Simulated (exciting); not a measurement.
# Electron–core-hole interaction in the I L₃ spectrum of AgI, part 2 of 2

How far do the exchange and direct terms reshape the I L₃ edge of AgI?

exciting sodium; X-ray absorption, core-level Bethe-Salpeter equation, exchange and statically screened direct term, Tamm-Dancoff, all-electron LAPW+lo LDA.

So far. Step 5 (Independent particles): Maxima (height): 15.5 eV (1.02). The spectrum differs from the singlet run by 23 % r.m.s. Moving the earlier curve by +2.5 eV leaves 9 %. The highest maximum lies at 15.5 eV (1.02), against 11.8 eV (1.00). Step 6 (Exchange alone): Maxima (height): 15.5 eV (1.02). The spectrum is that of the independent-particle run within 1 %.

### 8. Coarser mesh

Changed against the first singlet run: k mesh from 3×3×2 to 2×2×1.

input.xml reads:

```
<input>
  <title>AgI</title>
  <structure speciespath="." autormt="false" epslat="1.0e-5">
    <crystal>
      <basevect>8.2198815625 0.0000000000 0.0000000000</basevect>
      <basevect>0.0000000000 8.3079295718 0.0000000000</basevect>
      <basevect>-0.3162022032 0.0000000000 11.5175254590</basevect>
    </crystal>
    <species speciesfile="I.xml" rmt="2.300">
      <atom coord="0.2815470000 0.2500000000 0.7413500000"/>
      <atom coord="0.7184530000 0.7500000000 0.2586500000"/>
    </species>
    <species speciesfile="Ag.xml" rmt="2.300">
      <atom coord="0.8188630000 0.7500000000 0.7767440000"/>
      <atom coord="0.1811370000 0.2500000000 0.2232560000"/>
    </species>
  </structure>
  <groundstate do="skip" xctype="LDA_PW" ngridk="4 3 3" rgkmax="7" gmaxvr="14" nempty="8" swidth="0.001" maxscl="100" epsengy="1e-5"/>
  <xs xstype="BSE" ngridk="2 2 1" ngridq="2 2 1" vkloff="0.097 0.273 0.493" rgkmax="7" nempty="43" gqmax="3" lmaxapwwf="5" lmaxemat="3" broad="0.05659" tevout="true">
    <energywindow intv="163.871 165.488" points="439"/>
    <screening screentype="full" nempty="72"/>
    <BSE xas="true" xasspecies="1" xasatom="1" xasedge="L3" bsetype="singlet" nstlxas="1 39"/>
    <qpointset>
      <qpoint>0 0 0</qpoint>
    </qpointset>
    <plan>
      <doonly task="xsgeneigvec"/>
      <doonly task="writepmatxs"/>
      <doonly task="scrgeneigvec"/>
      <doonly task="scrwritepmat"/>
      <doonly task="screen"/>
      <doonly task="scrcoulint"/>
    </plan>
  </xs>
</input>
```

input.xml for the exchange start (cutoff and plan only) reads:

```
  gqmax="2"
  <plan>
    <doonly task="exccoulint"/>
  </plan>
```

input.xml for the last start (plan only) reads:

```
  <plan>
    <doonly task="bse"/>
  </plan>
```

Command:

```
$ OMP_NUM_THREADS=1 mpirun -n 4 exciting
$ OMP_NUM_THREADS=1 mpirun -n 4 exciting
$ OMP_NUM_THREADS=4 exciting
```

Numbers of over 12 decimals in the logs are rounded to 6 here.

The program printed:

```text
| EXCITING SODIUM started for task xsgeneigvec ( 301)                          =
One-shot GS runs for BSE calculations
One-shot GS runs for k+qmt/2 grids
Info(xsgeneigvec): Generating eigenvectors for Q-point      1
Info(xsgeneigvec): Generation of eigenvectors finished
| EXCITING SODIUM started for task writepmatxs ( 320)                          =
Info(writepmatxs): Momentum matrix elements finished
| EXCITING SODIUM started for task scrgeneigvec ( 401)                         =
One-shot GS runs for BSE calculations
One-shot GS runs for k+qmt/2 grids
[...]
Info(setup_bse_block): Setting up RR part of hamiltonian
Info(setup_bse_block): Singlet spin state
Info(bse): Diagonalizing RR Hamiltonian (TDA)
Info(bse): Invoking Lapack routine ZHEEVR
       624 eigen solutions found in the interval:
         i1=       1 i2=     624
Info(bse): Writing excition energies and oscillator strengths to text file.
Info(makespectrum_dist): Making spectrum using formula for coupling with time reversed AR basis.
Info(makespectrum_dist): Using formalism for vanishing momentum transfer.
Info(writederived): Writing quantities derived from the macroscopic dielectric function.
Info(bselauncher): Spectrum finished for iqmt=  1
Info(bselauncher): All done for BSE type singlet
```

Elapsed: 1.8 min, on 4 MPI ranks of Arm Neoverse V2, shared host.

These settings are cheaper. The spectrum differs from the singlet run by 10 % r.m.s. The highest maximum lies at 9.8 eV (0.98), against 11.8 eV (1.00). The first bright state moves from 0.43 to 1.56 eV. The lowest bare transition of this run lies at 2.41 eV, against 0.85. A coarse mesh samples few band energies, and it inflates the long-range part of the attraction.

```
E (eV)  first run  this run
  -8.0       0.03      0.03
  -7.0       0.03      0.03
  -6.0       0.04      0.04
  -5.0       0.05      0.05
  -4.0       0.05      0.06
  -3.0       0.07      0.07
  -2.0       0.09      0.09
  -1.0       0.13      0.12
   0.0       0.19      0.18
   1.0       0.27      0.29
   2.0       0.35      0.43
   3.0       0.44      0.54
   4.0       0.59      0.62
   5.0       0.70      0.66
   6.0       0.73      0.65
   7.0       0.72      0.65
   8.0       0.75      0.75
   9.0       0.80      0.91
  10.0       0.89      0.97
  11.0       0.97      0.92
  12.0       1.00      0.89
  13.0       0.97      0.89
  14.0       0.94      0.85
  15.0       0.90      0.82
  16.0       0.83      0.81
  17.0       0.75      0.81
  18.0       0.72      0.82
  19.0       0.67      0.79
```

### 9. From independent particles to the full kernel

```
  level  curve passes 0.15 (eV)  highest maximum (eV)  its height
     IP                     1.0                  15.5        1.02
    RPA                     1.0                  15.5        1.02
singlet                    -0.6                  11.8        1.00
```

```
E (eV)    IP   RPA  singlet
  -8.0  0.02  0.02     0.03
  -7.0  0.03  0.03     0.03
  -6.0  0.03  0.03     0.04
  -5.0  0.03  0.03     0.05
  -4.0  0.04  0.04     0.05
  -3.0  0.05  0.05     0.07
  -2.0  0.06  0.06     0.09
  -1.0  0.07  0.07     0.13
   0.0  0.10  0.10     0.19
   1.0  0.15  0.15     0.27
   2.0  0.20  0.20     0.35
   3.0  0.25  0.25     0.44
   4.0  0.33  0.33     0.59
   5.0  0.43  0.43     0.70
   6.0  0.52  0.52     0.73
   7.0  0.56  0.56     0.72
   8.0  0.59  0.59     0.75
   9.0  0.63  0.63     0.80
  10.0  0.70  0.70     0.89
  11.0  0.81  0.81     0.97
  12.0  0.91  0.91     1.00
  13.0  0.97  0.97     0.97
  14.0  0.99  0.99     0.94
  15.0  1.02  1.02     0.90
  16.0  1.01  1.01     0.83
  17.0  0.97  0.97     0.75
  18.0  0.92  0.92     0.72
  19.0  0.90  0.90     0.67
```

### 10. Results

| Quantity | Value |
| --- | --- |
| absorber and edge | I L₃, atom 1 |
| surroundings | 3 Ag at 2.98 Å, 1 Ag at 3.18 Å and 2 Ag at 3.21 Å (distorted octahedral, site symmetry m) |
| first bright state | 0.43 eV from the Kohn–Sham onset, on this mesh |
| highest maximum | 11.8 eV |
| cost of the BSE run | 8.1 min on 4 MPI ranks of Arm Neoverse V2, shared host; the last task ran on as many threads |

In words: Is a core exciton bound? Undecided on this mesh: the first bright state (over 5 % of the brightest) lies at 0.43 eV from the Kohn–Sham onset and at -0.42 eV from the lowest bare transition of its own mesh. Exchange alone changes the independent-particle spectrum by 0.0 % r.m.s. Binding energies aren't converged on 18 k points, and fine structure above the first lines is partly noise of the mesh. Exchange and the short-range direct term aren't converged in the kernel cutoff. The zero comes from the unshifted 4×3×3 ground-state mesh; it is exact only where the band minimum lies on that mesh. The conduction states carry no spin here, so the exchange coupling to the spinor core hole is only partly held. This core level is treated alone, with no coupling to its spin–orbit partner. The Kohn–Sham onset, 4471 eV, is no photon energy (tabulated edge of the element: 4557 eV): the scale needs a rigid shift. Bands and screening come from semilocal DFT, whose small gap overscreens. Vibrations and energy-dependent lifetimes are left out. The structure is a Materials Project entry, computed there, and may be a hypothetical form.

[Banner, clock and machine lines of the logs are left out without a mark of their own.]

[Logs are printed without paths, hosts, clocks, repeated set-up lines and the standing remarks that a program may print on its own settings, such as how far it seeks lower states.]

[Hosts, paths, dates, database ids (printed as entryN), source tags and the programs' standing remarks are cut or masked in the printed files.]
